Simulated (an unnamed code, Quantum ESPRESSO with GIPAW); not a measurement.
# Shieldings and field gradients in YSF

The task is to compute NMR shifts of YSF site by site and to simulate its spectra.

Main program and level: Quantum ESPRESSO with GIPAW 8.0dev (patched build); DFT, PBEsol, plane-wave PAW (pslibrary 1.0.0 recipes), scalar-relativistic, GIPAW; a patched development version of the program.

### Step 1. Set-up

The structure is tetragonal, space group P4/nmm (No. 129). The conventional cell has a = 3.773 Å, b = 3.773 Å, c = 6.827 Å, α = 90.00°, β = 90.00°, γ = 90.00°. Nearest to Y lie 4 F at 2.44 Å and 5 S at 2.81 to 2.84 Å. Nearest to S lie 5 Y at 2.81 to 2.84 Å. F has 4 Y at 2.44 Å nearest. Farther neighbours and most contacts between anions are not listed.

The cell is a computed entry of the Materials Project; it need not be the form that is stable at ambient conditions.

This structure had its atoms relaxed beforehand (DFT, PBEsol, plane-wave PAW (pslibrary 1.0.0 recipes), Quantum ESPRESSO with GIPAW), starting from the database entry, since shieldings follow bond lengths closely.

### Step 2. Self-consistent run

The shielding is a linear response of the occupied states, which this run provides. It is converged far beyond what an energy needs, since the response uses the wavefunctions themselves. No empty states are asked for: the response is solved without them. The mesh has a spacing of 0.19 Å⁻¹ at most. The PAW files were made with ld1.x from the pslibrary 1.0.0 recipes, with GIPAW reconstruction switched on (the recipe of F slightly mended, as the packaged one fails to give a sound file).

Input file scf.in:

```
&control
  calculation = 'scf'
  prefix = 'x'
  outdir = './tmp/'
  pseudo_dir = './'
/
&system
  ibrav = 0
  nat = 6
  ntyp = 3
  ecutwfc = 55
  ecutrho = 330
  nbnd = 24
/
&electrons
  conv_thr = 1.0d-10
  mixing_beta = 0.7
  electron_maxstep = 100
/
ATOMIC_SPECIES
  Y 88.906 Y.pbesol-spn-kjpaw_psl.1.0.0-gipaw.UPF
  S 32.060 S.pbesol-n-kjpaw_psl.1.0.0-gipaw.UPF
  F 18.998 F.pbesol-n-kjpaw_psl.1.0.0-gipaw.UPF
CELL_PARAMETERS angstrom
  3.77298504 0.00000000 0.00000000
  0.00000000 3.77298504 0.00000000
  0.00000000 0.00000000 6.82666712
ATOMIC_POSITIONS crystal
  Y 0.50000000 0.00000000 0.77278627
  Y 0.00000000 0.50000000 0.22721373
  S 0.50000000 0.00000000 0.35647018
  S 0.00000000 0.50000000 0.64352982
  F 0.50000000 0.50000000 0.00000000
  F 0.00000000 0.00000000 0.00000000
K_POINTS automatic
  9 9 5 0 0 0
```

Run with:

```bash
$ mpirun -np 4 pw.x -nk 4 -in scf.in > scf.out
```

The program printed:

```text
using ibrav=0 with symmetry is DISCOURAGED, use correct ibrav instead

     bravais-lattice index     =            0
     lattice parameter (alat)  =       7.1299  a.u.
     unit-cell volume          =     655.8062 (a.u.)^3
     number of atoms/cell      =            6
     number of atomic types    =            3
     number of electrons       =        48.00
     number of Kohn-Sham states=           24
     kinetic-energy cutoff     =      55.0000  Ry
     charge density cutoff     =     330.0000  Ry
     scf convergence threshold =      1.0E-10
     mixing beta               =       0.7000
     number of iterations used =            8  plain     mixing
     Exchange-correlation= SLA-PW-PSX-PSC
                           (   1   4  10   8   0   0   0)
[...]
Y                11.00    88.90600     Y ( 1.00)
     S                 6.00    32.06000     S ( 1.00)
     F                 7.00    18.99800     F ( 1.00)

     16 Sym. Ops., with inversion, found ( 8 have fractional translation)
[...]
number of k points=    45
[...]
Dense  grid:    66467 G-vectors     FFT dimensions: (  48,  48,  75)

     Smooth grid:    36145 G-vectors     FFT dimensions: (  36,  36,  64)

     Check: negative core charge=   -0.000002

     Initial potential from superposition of free atoms

     starting charge      47.9924, renormalised to      48.0000
     Starting wfcs are   42 randomized atomic wfcs

     Self-consistent Calculation

     iteration #  1     ecut=    55.00 Ry     beta= 0.70
     Davidson diagonalization with overlap
     ethr =  1.00E-02,  avg # of iterations =  1.0

     Threshold (ethr) on eigenvalues was too large:
     Diagonalizing with lowered threshold

     Davidson diagonalization with overlap
     ethr =  9.62E-04,  avg # of iterations =  1.5

     total energy              =    -805.56764689 Ry
     estimated scf accuracy    <       0.44275191 Ry

     iteration #  2     ecut=    55.00 Ry     beta= 0.70
     Davidson diagonalization with overlap
     ethr =  9.22E-04,  avg # of iterations =  4.8

     total energy              =    -805.68843356 Ry
     estimated scf accuracy    <       0.38660586 Ry

     iteration #  3     ecut=    55.00 Ry     beta= 0.70
[...]
total energy              =    -805.75685482 Ry
     estimated scf accuracy    <       0.01019945 Ry

[...]
total energy              =    -805.76525231 Ry
[...]
iteration # 13     ecut=    55.00 Ry     beta= 0.70
     Davidson diagonalization with overlap
     ethr =  3.67E-12,  avg # of iterations =  3.8

     total energy              =    -805.76525231 Ry
     estimated scf accuracy    <          4.7E-10 Ry

     iteration # 14     ecut=    55.00 Ry     beta= 0.70
     Davidson diagonalization with overlap
     ethr =  9.85E-13,  avg # of iterations =  4.6

     End of self-consistent calculation
     [one-electron energies left out]

!    total energy              =    -805.76525231 Ry
     total all-electron energy =    -15527.257690 Ry
     estimated scf accuracy    <          7.8E-11 Ry

     The total energy is the sum of the following terms:
     one-electron contribution =     -73.93014115 Ry
     hartree contribution      =      65.44435870 Ry
     xc contribution           =     -64.86051812 Ry
     ewald contribution        =    -227.04292497 Ry
     one-center paw contrib.   =    -505.37602677 Ry

     convergence has been achieved in  14 iterations
[...]
JOB DONE.
```

The job ended after 52 s (4 MPI ranks of Arm Neoverse V1, shared host; peak memory 0.72 GiB; 3.5 min of CPU time).

It converged in 14 cycles to an estimated accuracy of 8e-11 Ry, on 45 irreducible k-points.

### Step 3. Magnetic response

A uniform field breaks periodicity, so gipaw.x applies it as a wave of small q and takes the limit. It solves for the first-order states, builds the induced current and gets the field at each nucleus by Biot–Savart; the PAW spheres add what the smooth waves miss near the nuclei. pawproj makes the reconstruction use the PAW data sets' own projectors.

Input file nmr.in:

```
&inputgipaw
  job = 'nmr'
  prefix = 'x'
  tmp_dir = './tmp/'
  restart_mode = 'from_scratch'
  verbosity = 'low'
  q_gipaw = 0.01
  spline_ps = .true.
  conv_threshold = 1.0d-11
  use_nmr_macroscopic_shape = .false.
  pawproj(1) = .true.
  pawproj(2) = .true.
  pawproj(3) = .true.
/
```

Run with:

```bash
$ mpirun -np 4 gipaw.x -in nmr.in > nmr.out
```

The program printed:

```text
[banner, memory and clock lines left out]
[a note of our patched build left out]

     Parallelizing q-star over 1 images

     IMPORTANT: XC functional enforced from input :
     Exchange-correlation= PBESOL
                           (   1   4  10   8   0   0   0)
     Any further DFT definition will be discarded
     Please, verify this is what you really want

     Check: negative core charge=   -0.000002
[...]
projs nearly linearly dependent: l=0  n1,n2= 1, 2  s=  0.99281050
[...]
alpha_pv=     83.7815 eV

     spline_ps is .false., expect some extrapolation errors

     q-space interpolation up to    66.00 Rydberg

     GIPAW job: nmr
     NMR macroscopic correction: no
[...]
Computing the magnetic susceptibility     isolve=0    ethr=  0.1000E-10
     Starting from scratch
     k-point #    1 of    45      pool #  1    cpu time:       1.5
[...]
End of magnetic susceptibility calculation

     f-sum rule (1st term):
           -49.7664          0.0000          0.0000
             0.0000        -49.7664          0.0000
             0.0000          0.0000        -49.7685

     f-sum rule (2nd term):
            -1.0368          0.0000          0.0000
             0.0000         -1.0368          0.0000
             0.0000          0.0000         -1.0320

     f-sum rule (should be   -50.7949):
           -50.8032          0.0000          0.0000
             0.0000        -50.8032          0.0000
             0.0000          0.0000        -50.8005

[... susceptibilities left out ...]
     Contributions to the NMR chemical shifts: -------------------------------

     Macroscopic shape contribution in ppm:                    0.00
             0.0000          0.0000          0.0000
             0.0000          0.0000          0.0000
             0.0000          0.0000          0.0000

     Core contribution in ppm:

     Atom  1  Y   pos: (  0.500000  0.000000  1.398244)  core sigma:        3553.05
     Atom  2  Y   pos: (  0.000000  0.500000  0.411110)  core sigma:        3553.05
     Atom  3  S   pos: (  0.500000  0.000000  0.644981)  core sigma:         978.84
     Atom  4  S   pos: (  0.000000  0.500000  1.164374)  core sigma:         978.84
     Atom  5  F   pos: (  0.500000  0.500000  0.000000)  core sigma:         305.83
     Atom  6  F   pos: (  0.000000  0.000000  0.000000)  core sigma:         305.83

     Bare contribution in ppm:

     Atom  1  Y   pos: (  0.500000  0.000000  1.398244)  bare sigma:          38.76
[...]
Atom  2  Y   pos: (  0.000000  0.500000  0.411110)  bare sigma:          38.76
[...]
Atom  3  S   pos: (  0.500000  0.000000  0.644981)  bare sigma:           8.44
[...]
Atom  4  S   pos: (  0.000000  0.500000  1.164374)  bare sigma:           8.44
[...]
Atom  5  F   pos: (  0.500000  0.500000  0.000000)  bare sigma:          74.23
[...]
Atom  6  F   pos: (  0.000000  0.000000  0.000000)  bare sigma:          74.23
[...]
Diamagnetic contribution in ppm:

     Atom  1  Y   pos: (  0.500000  0.000000  1.398244)  dia sigma:         -28.11
[...]
Atom  2  Y   pos: (  0.000000  0.500000  0.411110)  dia sigma:         -28.11
[...]
Atom  3  S   pos: (  0.500000  0.000000  0.644981)  dia sigma:          -5.28
[...]
Atom  4  S   pos: (  0.000000  0.500000  1.164374)  dia sigma:          -5.28
[...]
Atom  5  F   pos: (  0.500000  0.500000  0.000000)  dia sigma:          43.06
[...]
Atom  6  F   pos: (  0.000000  0.000000  0.000000)  dia sigma:          43.06
[...]
Paramagnetic contribution in ppm:

     Atom  1  Y   pos: (  0.500000  0.000000  1.398244)  para sigma:       -2224.72
[...]
Atom  2  Y   pos: (  0.000000  0.500000  0.411110)  para sigma:       -2224.72
[...]
Atom  3  S   pos: (  0.500000  0.000000  0.644981)  para sigma:        -812.41
[...]
Atom  4  S   pos: (  0.000000  0.500000  1.164374)  para sigma:        -812.41
[...]
Atom  5  F   pos: (  0.500000  0.500000  0.000000)  para sigma:          99.91
[...]
Atom  6  F   pos: (  0.000000  0.000000  0.000000)  para sigma:          99.91
[...]
Paramagnetic US occ-occ contribution in ppm:

     Atom  1  Y   pos: (  0.500000  0.000000  1.398244)  para_oo sigma:          -4.31
[...]
Atom  2  Y   pos: (  0.000000  0.500000  0.411110)  para_oo sigma:          -4.31
[...]
Atom  3  S   pos: (  0.500000  0.000000  0.644981)  para_oo sigma:           0.92
[...]
Atom  4  S   pos: (  0.000000  0.500000  1.164374)  para_oo sigma:           0.92
[...]
Atom  5  F   pos: (  0.500000  0.500000  0.000000)  para_oo sigma:           0.36
[...]
Atom  6  F   pos: (  0.000000  0.000000  0.000000)  para_oo sigma:           0.36
[...]
Paramagnetic US L_R Q_R contribution in ppm:

     Atom  1  Y   pos: (  0.500000  0.000000  1.398244)  para_lq sigma:         964.98
[...]
Atom  2  Y   pos: (  0.000000  0.500000  0.411110)  para_lq sigma:         964.98
[...]
Atom  3  S   pos: (  0.500000  0.000000  0.644981)  para_lq sigma:         124.09
[...]
Atom  4  S   pos: (  0.000000  0.500000  1.164374)  para_lq sigma:         124.09
[...]
Atom  5  F   pos: (  0.500000  0.500000  0.000000)  para_lq sigma:        -311.49
[...]
Atom  6  F   pos: (  0.000000  0.000000  0.000000)  para_lq sigma:        -311.49
[...]
Total NMR chemical shifts in ppm: ---------------------------------------
     (adopting the Simpson convention for anisotropy and asymmetry)-----------

     Atom  1  Y   pos: (  0.500000  0.000000  1.398244)  Total sigma:        2299.66
          2388.1691         -0.0000         -0.0000
            -0.0000       2388.1691         -0.0000
             0.0000          0.0000       2122.6332

     Y       1    anisotropy:   -265.54    eta:    0.0000
[...]
Atom  2  Y   pos: (  0.000000  0.500000  0.411110)  Total sigma:        2299.66
[... its tensor is left out ...]
     Atom  3  S   pos: (  0.500000  0.000000  0.644981)  Total sigma:         294.61
           392.1947         -0.0000         -0.0000
             0.0000        392.1947          0.0000
            -0.0000         -0.0000         99.4473

     S       3    anisotropy:   -292.75    eta:    0.0000
[...]
Atom  4  S   pos: (  0.000000  0.500000  1.164374)  Total sigma:         294.61
[... its tensor is left out ...]
     Atom  5  F   pos: (  0.500000  0.500000  0.000000)  Total sigma:         211.90
           191.4980          0.0000         -0.0000
             0.0000        191.4980          0.0000
             0.0000         -0.0000        252.6988

     F       5    anisotropy:     61.20    eta:    0.0000
[...]
Atom  6  F   pos: (  0.000000  0.000000  0.000000)  Total sigma:         211.90
[... its tensor is left out ...]
```

Wall time 13 min (4 MPI ranks); peak memory 0.41 GiB; 50 min of CPU time.

The f-sum rule is met to 0.0083 of 50.8 (0.02 %). Converged shieldings require that this miss be small, but a small miss does not prove them.

From the symmetric part of each tensor, with principal values σ11 ≤ σ22 ≤ σ33: σ_iso is their mean, the span is σ33 − σ11 and the skew 3(σ_iso − σ22)/span. (gipaw.x prints an anisotropy in another convention.)

| site | atom no. | atoms in cell | σ_iso (ppm) | span (ppm) | skew |
| --- | --- | --- | --- | --- | --- |
| Y | 1 | 2 | 2299.7 | 265.5 | -1.00 |
| S | 3 | 2 | 294.6 | 292.7 | -1.00 |
| F | 5 | 2 | 211.9 | 61.2 | 1.00 |

The macroscopic shape term is switched off. For a spherical sample the valence susceptibility of this run would add about 7 ppm to every site, a rough estimate, since the susceptibility converges slowly and lacks part of the PAW terms. Differences within the crystal don't depend on it, but shieldings of different compounds can't be compared to better than a few ppm without it.

An axis of order three or more runs through Y, S and F, so two principal values coincide and the skew is ±1. In this run the largest span is that of S (site symmetry 4mm), with principal values 99.4, 392.2 and 392.2 ppm.

How the isotropic values are made up (ppm). The core part is that of the free atom's core; bare is the current of the smooth valence states; the last two are what the PAW spheres add to the diamagnetic and the paramagnetic current:

| site | core | bare | reconstruction, dia | reconstruction, para |
| --- | --- | --- | --- | --- |
| Y | 3553.1 | 38.8 | -28.1 | -1264.1 |
| S | 978.8 | 8.4 | -5.3 | -687.4 |
| F | 305.8 | 74.2 | 43.1 | -211.2 |

(Part 1 of 2 ends here.)

[Banner, clock, file and message-heading lines were taken out of the pw.x and gipaw.x logs.]

[Logs are printed without paths, hosts, clocks, repeated set-up lines and the standing remarks that a program may print on its own settings, such as how far it seeks lower states.]

[Hosts, paths, dates, database ids (printed as entryN), source tags and the programs' standing remarks are cut or masked in the printed files.]

[Where no reference line passes its bar on scatter, no shift is given, so a measured shift of this compound may stand uncompared.]
